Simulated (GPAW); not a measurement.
# Magnetic state of CrCuO2 from several starts

Wanted: the moments of CrCuO2 and the energy of each order that was tried.

Method: LDA; plane waves with GPAW's PAW setups, scalar-relativistic, in GPAW 26.7.0.

Most raw output is cut from this account.

## (1) The structure

The structure is trigonal, space group R-3m (No. 166). The conventional cell has a = 2.973 Å, b = 2.973 Å, c = 17.100 Å, α = 90.00°, β = 90.00°, γ = 120.00°. Nearest to Cr lie 6 O at 1.99 Å. Nearest to Cu lie 2 O at 1.85 Å. O has 1 Cu at 1.85 Å and 3 Cr at 1.99 Å nearest. Farther neighbours and most contacts between anions are not listed.

As a file:

```
Cr Cu O
1.0
     1.48670    0.85835    5.70000
    -1.48670    0.85835    5.70000
     0.00000   -1.71669    5.70000
Cr Cu O
1 1 2
Direct
  0.50000 0.50000 0.50000
  0.00000 0.00000 0.00000
  0.10792 0.10792 0.10792
  0.89208 0.89208 0.89208
```

## (2) Order 1, typed as ferro ++

Parallel moments need no larger cell; this start tests for a ferromagnetic state only.

order1.py reads:

```python
import json
import numpy as np
from ase import Atoms
from ase.parallel import paropen, parprint
from gpaw import GPAW

atoms = Atoms(['Cr', 'Cu', 'O', 'O'],
    cell=[[1.4867, 0.85834665, 5.7],
         [-1.4867, 0.85834665, 5.7],
         [0.0, -1.71669329, 5.7]],
    scaled_positions=[[0.5, 0.5, 0.5],
         [0.0, 0.0, 0.0],
         [0.10792, 0.10792, 0.10792],
         [0.89208, 0.89208, 0.89208]],
    pbc=True,
    magmoms=[3.0, 1.0, 0.0, 0.0])
atoms.calc = GPAW(mode={'name': 'pw', 'ecut': 700},
    xc='LDA',
    kpts={'size': (8, 8, 8), 'gamma': True},
    occupations={'name': 'fermi-dirac', 'width': 0.05},
    convergence={'density': 1e-05, 'energy': 1e-05},
    maxiter=200,
    symmetry={'tolerance': 1e-4},
    txt='order1.txt')
e = atoms.get_potential_energy(force_consistent=True)
res = {'free_energy': e, 'energy_sigma0': atoms.get_potential_energy(), 'fermi_energy': atoms.calc.get_fermi_level()}
res['moments'] = atoms.get_magnetic_moments().tolist()
res['total'] = atoms.get_magnetic_moment()
parprint('site moments (muB):', np.round(res['moments'], 3))
parprint(f"total moment: {res['total']:.3f} muB")
parprint(f'free energy: {e:.6f} eV')
atoms.calc.write('order1.gpw')
with paropen('results.json', 'w') as f:
    json.dump(res, f)
```

Run with:

```sh
$ OMP_NUM_THREADS=1 mpirun -n 8 gpaw python order1.py > order1.log
```

The job ended after 72 s (8 MPI ranks of Arm Neoverse V2, shared host; peak memory 2.8 GiB; 9.5 min of CPU time).

The program warns that the cell vectors are strongly skewed. A reduced cell would be the safer input.

Spin moment in the augmentation sphere by atom:

```csv
atom,spin moment in the augmentation sphere (μB)
Cr1,2.71
Cu2,0.03
O3,0.00
O4,0.00
```

Numbers from this step:

- magnetization: 3.000 μB
- final state: ferromagnetic

The moments seeded on 1 Cu atom fell under 0.15 μB.

After 19 cycles the largest moment stands at 2.71 μB.

## (3) Order 2, typed as antiferro q=(0,1/2,1/2) +-+-

Reversing part of the moments tests the sign of the couplings between them.

This order needs a doubled cell of 8 atoms. Its mesh is chosen so that both cells sample the same points.

order2.py reads:

```python
import json
import numpy as np
from ase import Atoms
from ase.parallel import paropen, parprint
from gpaw import GPAW

atoms = Atoms(['Cr', 'Cr', 'Cu', 'Cu', 'O', 'O', 'O', 'O'],
    cell=[[1.4867, 0.85834665, 5.7],
         [-2.9734, 1.71669329, 11.4],
         [-1.4867, -0.85834665, 11.4]],
    scaled_positions=[[0.5, 0.0, 0.5],
         [0.5, 0.5, 0.5],
         [0.0, 0.0, 0.0],
         [0.0, 0.5, 0.0],
         [0.10792, 0.0, 0.10792],
         [0.10792, 0.5, 0.10792],
         [0.89208, 0.0, 0.89208],
         [0.89208, 0.5, 0.89208]],
    pbc=True,
    magmoms=[3.0, -3.0, 1.0, -1.0, 0.0, 0.0, 0.0, 0.0])
atoms.calc = GPAW(mode={'name': 'pw', 'ecut': 700},
    xc='LDA',
    kpts={'size': (8, 4, 8), 'gamma': True},
    occupations={'name': 'fermi-dirac', 'width': 0.05},
    convergence={'density': 1e-05, 'energy': 1e-05},
    maxiter=200,
    symmetry={'tolerance': 1e-4},
    txt='order2.txt')
e = atoms.get_potential_energy(force_consistent=True)
res = {'free_energy': e, 'energy_sigma0': atoms.get_potential_energy(), 'fermi_energy': atoms.calc.get_fermi_level()}
res['moments'] = atoms.get_magnetic_moments().tolist()
res['total'] = atoms.get_magnetic_moment()
parprint('site moments (muB):', np.round(res['moments'], 3))
parprint(f"total moment: {res['total']:.3f} muB")
parprint(f'free energy: {e:.6f} eV')
atoms.calc.write('order2.gpw')
with paropen('results.json', 'w') as f:
    json.dump(res, f)
```

Run with:

```sh
$ OMP_NUM_THREADS=1 mpirun -n 8 gpaw python order2.py > order2.log
```

Elapsed: 15 min, on 8 MPI ranks; peak memory 7.5 GiB.

The run was cut off at its time limit.

The skewed cell forces a large grid; a reduced cell would run far faster.

## (4) Run 3 (antiferro q=(0,0,1/2) +-+-)

This order needs a doubled cell of 8 atoms. Its mesh is chosen so that both cells sample the same points.

order3.py reads:

```python
import json
import numpy as np
from ase import Atoms
from ase.parallel import paropen, parprint
from gpaw import GPAW

atoms = Atoms(['Cr', 'Cr', 'Cu', 'Cu', 'O', 'O', 'O', 'O'],
    cell=[[1.4867, 0.85834665, 5.7],
         [-1.4867, 0.85834665, 5.7],
         [0.0, -3.43338658, 11.4]],
    scaled_positions=[[0.5, 0.5, 0.25],
         [0.5, 0.5, 0.75],
         [0.0, 0.0, 0.0],
         [0.0, 0.0, 0.5],
         [0.10792, 0.10792, 0.05396],
         [0.10792, 0.10792, 0.55396],
         [0.89208, 0.89208, 0.44604],
         [0.89208, 0.89208, 0.94604]],
    pbc=True,
    magmoms=[3.0, -3.0, 1.0, -1.0, 0.0, 0.0, 0.0, 0.0])
atoms.calc = GPAW(mode={'name': 'pw', 'ecut': 700},
    xc='LDA',
    kpts={'size': (8, 8, 4), 'gamma': True},
    occupations={'name': 'fermi-dirac', 'width': 0.05},
    convergence={'density': 1e-05, 'energy': 1e-05},
    maxiter=200,
    symmetry={'tolerance': 1e-4},
    txt='order3.txt')
e = atoms.get_potential_energy(force_consistent=True)
res = {'free_energy': e, 'energy_sigma0': atoms.get_potential_energy(), 'fermi_energy': atoms.calc.get_fermi_level()}
res['moments'] = atoms.get_magnetic_moments().tolist()
res['total'] = atoms.get_magnetic_moment()
parprint('site moments (muB):', np.round(res['moments'], 3))
parprint(f"total moment: {res['total']:.3f} muB")
parprint(f'free energy: {e:.6f} eV')
atoms.calc.write('order3.gpw')
with paropen('results.json', 'w') as f:
    json.dump(res, f)
```

Run with:

```sh
$ OMP_NUM_THREADS=1 mpirun -n 8 gpaw python order3.py > order3.log
```

Elapsed: 5.5 min, on 8 MPI ranks; peak memory 4.6 GiB.

Spin moment in the augmentation sphere by atom:

```csv
atom,spin moment in the augmentation sphere (μB)
Cr1,2.61
Cr2,-2.61
Cu3,0.00
Cu4,0.00
O5,0.00
O6,0.00
O7,0.00
O8,0.00
```

Read from the output:

```
magnetization : 0 μB
final state   : antiferromagnetic
```

The moments seeded on 2 Cu atoms fell under 0.15 μB.

It lies 15.8 meV a seeded atom under the first start, and its largest moment is 2.61 μB against 2.71 μB.

## (5) Run 4 (no spin polarisation)

This run holds no moments, which gives a state to set the others against.

nospin.py reads:

```python
import json
import numpy as np
from ase import Atoms
from ase.parallel import paropen, parprint
from gpaw import GPAW

atoms = Atoms(['Cr', 'Cu', 'O', 'O'],
    cell=[[1.4867, 0.85834665, 5.7],
         [-1.4867, 0.85834665, 5.7],
         [0.0, -1.71669329, 5.7]],
    scaled_positions=[[0.5, 0.5, 0.5],
         [0.0, 0.0, 0.0],
         [0.10792, 0.10792, 0.10792],
         [0.89208, 0.89208, 0.89208]],
    pbc=True)
atoms.calc = GPAW(mode={'name': 'pw', 'ecut': 700},
    xc='LDA',
    kpts={'size': (8, 8, 8), 'gamma': True},
    occupations={'name': 'fermi-dirac', 'width': 0.05},
    convergence={'density': 1e-05, 'energy': 1e-05},
    maxiter=200,
    symmetry={'tolerance': 1e-4},
    txt='nospin.txt')
e = atoms.get_potential_energy(force_consistent=True)
res = {'free_energy': e, 'energy_sigma0': atoms.get_potential_energy(), 'fermi_energy': atoms.calc.get_fermi_level()}
parprint(f'free energy: {e:.6f} eV')
atoms.calc.write('nospin.gpw')
with paropen('results.json', 'w') as f:
    json.dump(res, f)
```

Run with:

```sh
$ OMP_NUM_THREADS=1 mpirun -n 8 gpaw python nospin.py > nospin.log
```

Wall time 31 s (8 MPI ranks); peak memory 2.2 GiB; 4.1 min of CPU time.

Read from the output:

| Quantity | Value |
| --- | --- |
| final state | non-magnetic (no spin polarisation) |

It lies 491 meV a seeded atom over the first start.

## (6) Another try

A slip in the input shows what the program catches and what it lets pass.

run.py reads:

```python
import json
import numpy as np
from ase import Atoms
from ase.parallel import paropen, parprint
from gpaw import GPAW

atoms = Atoms(['Cr', 'Cu', 'O', 'O'],
    cell=[[1.4867, 0.85834665, 5.7],
         [-1.4867, 0.85834665, 5.7],
         [0.0, -1.71669329, 5.7]],
    scaled_positions=[[0.5, 0.5, 0.5],
         [0.0, 0.0, 0.0],
         [0.10792, 0.10792, 0.10792],
         [0.89208, 0.89208, 0.89208]],
    pbc=True,
    magmoms=[3.0, 1.0, 0.0, 0.0])
atoms.calc = GPAW(mode={'name': 'pw', 'ecut': 700},
    xc='LDA',
    kpts={'size': (8, 8, 8), 'gamma': True},
    occupations={'name': 'fermi-dirac', 'width': 0.05},
    convergence={'density': 1e-05, 'energy': 1e-05},
    spinpol=False,
    maxiter=75,
    symmetry={'tolerance': 1e-4},
    txt='run.txt')
e = atoms.get_potential_energy(force_consistent=True)
res = {'free_energy': e, 'energy_sigma0': atoms.get_potential_energy(), 'fermi_energy': atoms.calc.get_fermi_level()}
res['moments'] = atoms.get_magnetic_moments().tolist()
res['total'] = atoms.get_magnetic_moment()
parprint('site moments (muB):', np.round(res['moments'], 3))
parprint(f"total moment: {res['total']:.3f} muB")
parprint(f'free energy: {e:.6f} eV')
atoms.calc.write('run.gpw')
with paropen('results.json', 'w') as f:
    json.dump(res, f)
```

Run with:

```sh
$ OMP_NUM_THREADS=1 mpirun -n 8 gpaw python run.py > run.log
```

Run time: 74 s. Hardware: 8 MPI ranks; peak memory 2.8 GiB.

The fault was spin switched off beside moments. It left little mark here: the run ends within 10 meV of the first one.

## (7) The states side by side

These are free energies at a smearing of 0.05 eV, so its entropy term is in the differences. They are divided by the number of seeded atoms, so that cells of unlike size compare. Wavevectors q in the names are fractions of the reciprocal vectors of the first run's cell.

Orders:

```csv
start,final state,typed order kept,energy over the lowest (meV a seeded atom),largest site moment (μB),net moment (μB a primitive cell),mesh matched,CPU time (s)
ferro ++,ferromagnetic,no,15.85,2.708,3,yes,571.1
"antiferro q=(0,0,1/2) +-+-",antiferromagnetic,no,0,2.608,0,yes,2642
no spin polarisation,non-magnetic,-,506.5,0,0,yes,247.1
```

## (8) Outcome

| Item | Value |
| --- | --- |
| lowest state found | antiferromagnetic (typed antiferro q=(0,0,1/2) +-+-) |
| largest site moment | 2.61 μB |
| next state | ferromagnetic, 15.8 meV a seeded atom higher |
| energy gained by spin polarisation | 506 meV a seeded atom |

In words: The lowest state found is antiferromagnetic, reached from the start antiferro q=(0,0,1/2) +-+-, with moments up to 2.61 μB. The next state costs 16 meV a seeded atom. The divisor counts seeded atoms that end without a moment (2 of 4 in the lowest run); counted by the atoms that keep one, the energies are 2 times larger. Forming the largest moments gains far more than ordering them, so they should outlast the ordering temperature. 1 start gave no converged result and is missing from the ranking; where cut off, the energy had nearly settled, -0.1 meV a seeded atom from the lowest, so the ranking at the top is open. This is the lowest of 3 finished starts, no proof of the ground state.

[Logs and program files are shortened in this print: banners, set-up blocks, solver, clock and traceback lines can be left out without a mark of their own.]

[Logs are printed without paths, hosts, clocks, repeated set-up lines and the standing remarks that a program may print on its own settings, such as how far it seeks lower states.]

[Hosts, paths, dates, database ids (printed as entryN), source tags and the programs' standing remarks are cut or masked in the printed files.]

[Where a cell is said to come from a database of computed structures, the database is the Materials Project.]
